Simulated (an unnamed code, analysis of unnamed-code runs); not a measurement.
**LaS2(101): segregation of Y_La**

Question: does neutral Y_La prefer the (101) surface of LaS2 or the inside, and by how much? The same defect is put at one site in each of several layers from the top towards the middle of one slab. Model: a cell of 48 host atoms with 1 La taken out and 1 Y put in.

Program: the unnamed code. Level of theory: plane-wave PAW DFT, PBE; a slab with vacuum, neutral defects. Results are calculated unless marked as measured.

Most raw output is cut from this account.

## 1. The starting structure

The cell holds 48 atoms: 15 La, 32 S and 1 Y. Cell: a = 8.288 Å, b = 11.624 Å, c = 24.000 Å, α = 90.0°, β = 90.0°, γ = 90.0°. It derives from LaS2 (space group P2_1/c), repeated 2×1×1. Vacuum lies along c. Nearest the centre at fractional (0.640, 0.063, 0.704): Y31 at 0.00 Å, S33 at 2.88 Å, S13 at 2.88 Å, S16 at 2.90 Å, S44 at 2.90 Å, S37 at 2.91 Å, S40 at 2.92 Å, S20 at 3.00 Å.

Structure file:

```xyz
48
Lattice="8.2877 0.0000 0.0000 0.0000 11.6236 0.0000 0.0000 0.0000 24.0000" Properties=species:S:1:pos:R:3
La    1.0072    9.7182    8.6002
La    1.0339    3.7731   14.5153
La    3.2092   10.8889   12.6961
La    3.2211    4.9368    7.0101
La    3.0545    1.7102    9.3119
La    3.0730    7.5418   15.5779
La    1.1592    0.7286   16.8940
La    1.0113    6.8142   11.6717
S     1.2186    0.7623   14.0172
S     1.1620    6.8685    7.5385
S     5.2865    6.3012    5.5129
S     2.9701    2.5287   12.3191
S     3.2499   10.3586   16.5713
S     3.1859    5.1379   10.0490
S     0.1582    3.7019   11.1471
S    -0.9268   11.1267   18.5276
S     1.0245    0.0956   10.5887
S     1.0073    5.9926   16.4292
S     3.0846    8.5790   10.4992
S     3.1665    2.7322   16.2673
S     3.0838   11.1525    7.5250
S     3.0564    5.7254   13.4192
S     1.0733    2.9937    7.6333
S     1.0401    8.8811   13.6812
La    5.1513    9.7178    8.6003
La    5.1778    3.7732   14.5156
La    7.3530   10.8892   12.6955
La    7.3653    4.9383    7.0113
La    7.1982    1.7101    9.3112
La    7.2170    7.5419   15.5771
Y     5.3030    0.7289   16.8939
La    5.1548    6.8141   11.6713
S     5.3620    0.7623   14.0180
S     5.3042    6.8683    7.5379
S     9.4299    6.3020    5.5134
S     7.1132    2.5286   12.3196
S     7.3939   10.3578   16.5716
S     7.3312    5.1388   10.0498
S     4.3021    3.7024   11.1467
S     3.2168   11.1278   18.5274
S     5.1685    0.0951   10.5889
S     5.1514    5.9930   16.4295
S     7.2287    8.5791   10.4997
S     7.3107    2.7315   16.2681
S     7.2275   11.1526    7.5245
S     7.2001    5.7249   13.4192
S     5.2176    2.9938    7.6341
S     5.1849    8.8809   13.6802
```

The cell's shortest repeat is 8.3 Å.

## 2. The clean slab

The slab is cut stoichiometric, symmetric and without a dipole, at the in-plane lattice of the database's bulk structure, and all its atoms relax. Miller indices refer to pymatgen's conventional standard cell, whose axes can be ordered otherwise than in the space-group symbol.

File slab/input.yaml:

```yaml
crystal:
  lattice:
    - [4.143841, 0.0, 0.0]
    - [0.0, 11.623603, 0.0]
    - [0.0, 0.0, 24.0]
  atoms:
    - { symbol: La, position: [0.2899808, 0.8224546, 0.3566376] }
    - { symbol: La, position: [0.2899808, 0.3220844, 0.5985296] }
    - { symbol: La, position: [0.7899808, 0.9255095, 0.5224164] }
    - { symbol: La, position: [0.7899808, 0.4258797, 0.2805245] }
    - { symbol: La, position: [0.7100192, 0.1756946, 0.4014704] }
    - { symbol: La, position: [0.7100192, 0.6753244, 0.6433624] }
    - { symbol: La, position: [0.2100192, 0.0718993, 0.7194755] }
    - { symbol: La, position: [0.2100192, 0.5722695, 0.4775836] }
    - { symbol: S, position: [0.3500748, 0.0495411, 0.5951234] }
    - { symbol: S, position: [0.3500748, 0.5499113, 0.3532314] }
    - { symbol: S, position: [0.8500748, 0.698423, 0.2839307] }
    - { symbol: S, position: [0.8500748, 0.1980528, 0.5258226] }
    - { symbol: S, position: [0.6499252, 0.9478677, 0.6467686] }
    - { symbol: S, position: [0.6499252, 0.4482379, 0.4048766] }
    - { symbol: S, position: [0.1499252, 0.2997262, 0.4741774] }
    - { symbol: S, position: [0.1499252, 0.799356, 0.7160693] }
    - { symbol: S, position: [0.2636859, 0.0033941, 0.4420864] }
    - { symbol: S, position: [0.2636859, 0.5030239, 0.6839783] }
    - { symbol: S, position: [0.7636859, 0.74457, 0.4369677] }
    - { symbol: S, position: [0.7636859, 0.2441998, 0.6788596] }
    - { symbol: S, position: [0.7363141, 0.9947551, 0.3160217] }
    - { symbol: S, position: [0.7363141, 0.4943849, 0.5579136] }
    - { symbol: S, position: [0.2363141, 0.2535791, 0.3211404] }
    - { symbol: S, position: [0.2363141, 0.753209, 0.5630323] }
basis:
  ecutwfc: 420
  xc_grid: 2
hamiltonian:
  xc: pbe
kpoints:
  mp_grid: { grid: [4, 2, 1] }
scf:
  occupations: { method: fermi_dirac, width: 0.01 }
  max_iter: 100
relax:
  f_tol: 0.01
  max_steps: 100
  random_displacement: { amplitude: 0.03, seed: 1630 }
output:
  forces: true
  eigenvalues: true
```

The run is started by

```sh
$ dft run input.yaml --threads 4 --pin off --max-ram 15073MiB --backend cpu --events-out ev --progress --plain --runs-dir out
```

Run time: 16 min. Hardware: 4 threads of Arm Neoverse V1, shared host; peak memory 2.5 GiB; 62 min of CPU time.

Step by step (22 of 32):

```csv
step,energy less that of the first step (eV),largest force component (eV/Å)
1,0.0000,2.5582
2,-1.5870,1.0193
4,-2.8594,0.3881
5,-2.9798,0.1370
7,-3.0792,0.2054
8,-3.2374,0.3822
10,-3.9357,0.7528
11,-3.9404,0.7937
13,-4.1917,0.4862
14,-4.2730,0.1120
16,-4.3449,0.1918
17,-4.3989,0.2232
19,-4.7290,0.6460
20,-4.9108,0.6016
22,-5.0892,0.5650
23,-5.1997,0.4160
25,-5.3590,0.5176
26,-5.4114,0.2298
28,-5.4268,0.0651
29,-5.4296,0.0520
31,-5.4296,0.0452
32,-5.4308,0.0085
```

Relaxation steps 27, 31 were tried and not accepted.

The atoms that moved most (Å, from the sites as typed, ahead of the random displacement, the mean shift of all atoms taken out):

```csv
atom,dx,dy,dz,length
S11,1.768,-1.812,-1.302,2.847
S16,-1.544,1.841,1.341,2.751
S13,0.563,-0.655,1.048,1.358
S10,-0.286,0.482,-0.941,1.095
S12,-0.548,0.232,-0.301,0.667
S14,0.499,-0.066,0.333,0.603
S15,-0.459,0.223,-0.233,0.561
La7,0.294,-0.102,-0.375,0.487
```

Final coordinates:

```xyz
24
Lattice="4.1438 0.0000 0.0000 0.0000 11.6236 0.0000 0.0000 0.0000 24.0000" Properties=species:S:1:pos:R:3
La    1.0060    9.7173    8.6014
La    1.0342    3.7738   14.5150
La    3.2093   10.8888   12.6963
La    3.2204    4.9384    7.0105
La    3.0553    1.7088    9.3101
La    3.0728    7.5419   15.5783
La    1.1597    0.7289   16.8928
La    1.0115    6.8147   11.6721
S     1.2180    0.7613   14.0181
S     1.1596    6.8688    7.5372
S     5.2856    6.3013    5.5122
S     2.9701    2.5289   12.3189
S     3.2517   10.3579   16.5709
S     3.1875    5.1391   10.0499
S     0.1572    3.7021   11.1474
S    -0.9271   11.1273   18.5266
S     1.0244    0.0958   10.5891
S     1.0075    5.9927   16.4294
S     3.0853    8.5791   10.5005
S     3.1671    2.7326   16.2666
S     3.0832   11.1515    7.5248
S     3.0566    5.7242   13.4198
S     1.0736    2.9945    7.6348
S     1.0410    8.8815   13.6812
```

With the common shift taken out, atoms move by up to 2.85 Å from the bulk-cut sites, and by up to 1.34 Å along the normal.

On a dense mesh the slab's energy differs by under 1 meV an atom, so the sampling is kept; the layers are compared at one sampling, where most of this error should cancel, which was not tested.

## 3. Does the supercell reconstruct?

The clean supercell is relaxed from displaced atoms, since a reconstruction that only the larger cell allows would otherwise be counted to the defect.

File pristine.relax/input.yaml:

```yaml
crystal:
  lattice:
    - [8.287682, 0.0, 0.0]
    - [0.0, 11.623603, 0.0]
    - [0.0, 0.0, 24.0]
  atoms:
    - { symbol: La, position: [0.12138943, 0.8359987, 0.35839194] }
    - { symbol: La, position: [0.12478709, 0.32466782, 0.60478993] }
    - { symbol: La, position: [0.38723849, 0.93677999, 0.52901423] }
    - { symbol: La, position: [0.38857393, 0.42486114, 0.29210472] }
[... 38 atom lines left out ...]
    - { symbol: S, position: [0.87227475, 0.7380752, 0.43751982] }
    - { symbol: S, position: [0.88215131, 0.23509197, 0.67777461] }
    - { symbol: S, position: [0.87201768, 0.95938692, 0.31353497] }
    - { symbol: S, position: [0.86881019, 0.49245985, 0.55915959] }
    - { symbol: S, position: [0.6295461, 0.2576196, 0.31811739] }
    - { symbol: S, position: [0.62560833, 0.76409073, 0.57004803] }
basis:
  ecutwfc: 420
  xc_grid: 2
hamiltonian:
  xc: pbe
kpoints:
  mp_grid: { grid: [2, 2, 1] }
scf:
  occupations: { method: fermi_dirac, width: 0.01 }
  max_iter: 80
output:
  forces: true
relax:
  f_tol: 0.015
  max_steps: 80
  random_displacement: { amplitude: 0.05, seed: 1639 }
```

Wall time 6.4 min (4 threads); peak memory 11 GiB; 25 min of CPU time.

Atoms end at most 0.00 Å from the small cell's positions, so the small cell's structure is at least a local minimum.

## 4. The defect, layer by layer

Each layer's defect is relaxed from random displacements. Layer 1 is shown in full.

File layer1_M0.relax/input.yaml:

```yaml
crystal:
  lattice:
    - [8.287682, 0.0, 0.0]
    - [0.0, 11.623603, 0.0]
    - [0.0, 0.0, 24.0]
  atoms:
    - { symbol: La, position: [0.12153219, 0.83607631, 0.3583434] }
    - { symbol: La, position: [0.12475089, 0.32460546, 0.60480603] }
    - { symbol: La, position: [0.3872278, 0.93679463, 0.52900543] }
    - { symbol: La, position: [0.38866118, 0.42472181, 0.29208609] }
    - { symbol: La, position: [0.36855759, 0.14713023, 0.38799609] }
    - { symbol: La, position: [0.37078869, 0.6488384, 0.64907999] }
    - { symbol: La, position: [0.13987258, 0.06268586, 0.70391508] }
    - { symbol: La, position: [0.12202018, 0.58624183, 0.48632061] }
    - { symbol: S, position: [0.14703487, 0.06558209, 0.58405143] }
    - { symbol: S, position: [0.14020931, 0.59091377, 0.3141045] }
    - { symbol: S, position: [0.63787909, 0.54210094, 0.2297059] }
    - { symbol: S, position: [0.35837397, 0.21754652, 0.51329716] }
    - { symbol: S, position: [0.39213856, 0.8911707, 0.69047016] }
    - { symbol: S, position: [0.38441873, 0.44202716, 0.41870637] }
    - { symbol: S, position: [0.01908554, 0.31847883, 0.46446113] }
    - { symbol: S, position: [-0.11183198, 0.9572494, 0.77198317] }
    - { symbol: S, position: [0.12362158, 0.00822469, 0.44119556] }
    - { symbol: S, position: [0.12154484, 0.51555453, 0.6845484] }
    - { symbol: S, position: [0.37219502, 0.73806983, 0.43746467] }
    - { symbol: S, position: [0.38207406, 0.23505382, 0.67780373] }
    - { symbol: S, position: [0.3721002, 0.95947436, 0.31354186] }
    - { symbol: S, position: [0.36879269, 0.49256607, 0.55913404] }
    - { symbol: S, position: [0.12950594, 0.25755665, 0.3180559] }
    - { symbol: S, position: [0.1254967, 0.76406047, 0.57005128] }
    - { symbol: La, position: [0.62156052, 0.8360419, 0.35834758] }
    - { symbol: La, position: [0.62475531, 0.32461741, 0.60481829] }
    - { symbol: La, position: [0.88721956, 0.93681969, 0.52897985] }
    - { symbol: La, position: [0.88869865, 0.42485438, 0.29213716] }
    - { symbol: La, position: [0.86854551, 0.14712576, 0.3879649] }
    - { symbol: La, position: [0.87080787, 0.64884494, 0.6490452] }
    - { symbol: "Y", position: [0.63986159, 0.06270783, 0.70391401] }
    - { symbol: La, position: [0.62198599, 0.58622705, 0.48630273] }
    - { symbol: S, position: [0.64697899, 0.06558236, 0.5840841] }
    - { symbol: S, position: [0.64000778, 0.59089053, 0.31407766] }
    - { symbol: S, position: [1.13782628, 0.54216847, 0.22972463] }
    - { symbol: S, position: [0.85828567, 0.21754359, 0.51331712] }
    - { symbol: S, position: [0.89216096, 0.89110429, 0.69048359] }
    - { symbol: S, position: [0.88458571, 0.44209726, 0.41874323] }
    - { symbol: S, position: [0.51909027, 0.31852336, 0.46444736] }
    - { symbol: S, position: [0.38813731, 0.95734594, 0.77197683] }
    - { symbol: S, position: [0.62364137, 0.00817982, 0.44120388] }
    - { symbol: S, position: [0.62157773, 0.51558833, 0.68456283] }
    - { symbol: S, position: [0.87222635, 0.73807455, 0.43748788] }
    - { symbol: S, position: [0.88211239, 0.23499415, 0.67783795] }
    - { symbol: S, position: [0.87207244, 0.95947746, 0.3135227] }
    - { symbol: S, position: [0.86877596, 0.49251965, 0.55913508] }
    - { symbol: S, position: [0.62956001, 0.25756237, 0.31808715] }
    - { symbol: S, position: [0.62561608, 0.76403602, 0.57000643] }
basis:
  ecutwfc: 420
  xc_grid: 2
hamiltonian:
  xc: pbe
kpoints:
  mp_grid: { grid: [2, 2, 1] }
scf:
  occupations: { method: fermi_dirac, width: 0.01 }
  max_iter: 100
output:
  forces: true
relax:
  f_tol: 0.03
  max_steps: 90
  random_displacement: { amplitude: 0.05, seed: 1631 }
```

Run time: 6.3 min. Hardware: 4 threads; peak memory 11 GiB; 24 min of CPU time.

Relaxation path:

```csv
step,energy less that of the first step (eV),largest force component (eV/Å)
1,0.0000,0.6571
2,-0.2323,1.0216
3,-0.5517,0.2144
4,-0.5767,0.1614
5,-0.4799,0.3461
6,-0.5938,0.0453
7,-0.5868,0.0708
8,-0.5951,0.0446
9,-0.5956,0.0065
```

Relaxation steps 5, 7 were tried and not accepted.

The atoms that moved most (Å, from the sites as typed, ahead of the random displacement, the mean shift of all atoms taken out):

```csv
atom,dx,dy,dz,length
S40,0.181,0.121,-0.095,0.237
S16,-0.148,0.112,-0.109,0.215
Y31,0.021,-0.007,-0.175,0.177
S13,0.119,0.044,-0.068,0.144
S37,-0.051,0.049,-0.084,0.109
S20,0.053,-0.057,0.000,0.078
S44,-0.042,-0.054,-0.005,0.069
La7,0.024,-0.032,-0.003,0.040
```

Neighbours of Y31 at the end:

```csv
atom,distance (Å)
S33,2.718
S13,2.765
S16,2.772
S44,2.795
S40,2.802
S37,2.809
S20,2.906
La26,3.751
```

All relaxations:

```csv
layer,depth (Å),moment (μB),outcome,structures computed,largest displacement from the input (Å),time
1,1.63,0,converged,9,0.24,6.3 min
2,2.95,0,converged,8,0.22,5.8 min
3,4.01,0,converged,7,0.23,4.8 min
4,5.83,0,converged,8,0.17,5.8 min
```

The relaxation ends 12 meV an atom lower than the displaced start, with a largest force component of 0.0065 eV/Å.

(Continued in part 2 of 2.)

[Logs are printed without paths, hosts, clocks, repeated set-up lines and the standing remarks that a program may print on its own settings, such as how far it seeks lower states.]

[Hosts, paths, dates, database ids (printed as entryN), source tags and the programs' standing remarks are cut or masked in the printed files.]

[Maps of the electrostatic potential energy from the unnamed code leave out the sawtooth potential of an applied field or a dipole correction, so their vacuum need not be flat.]
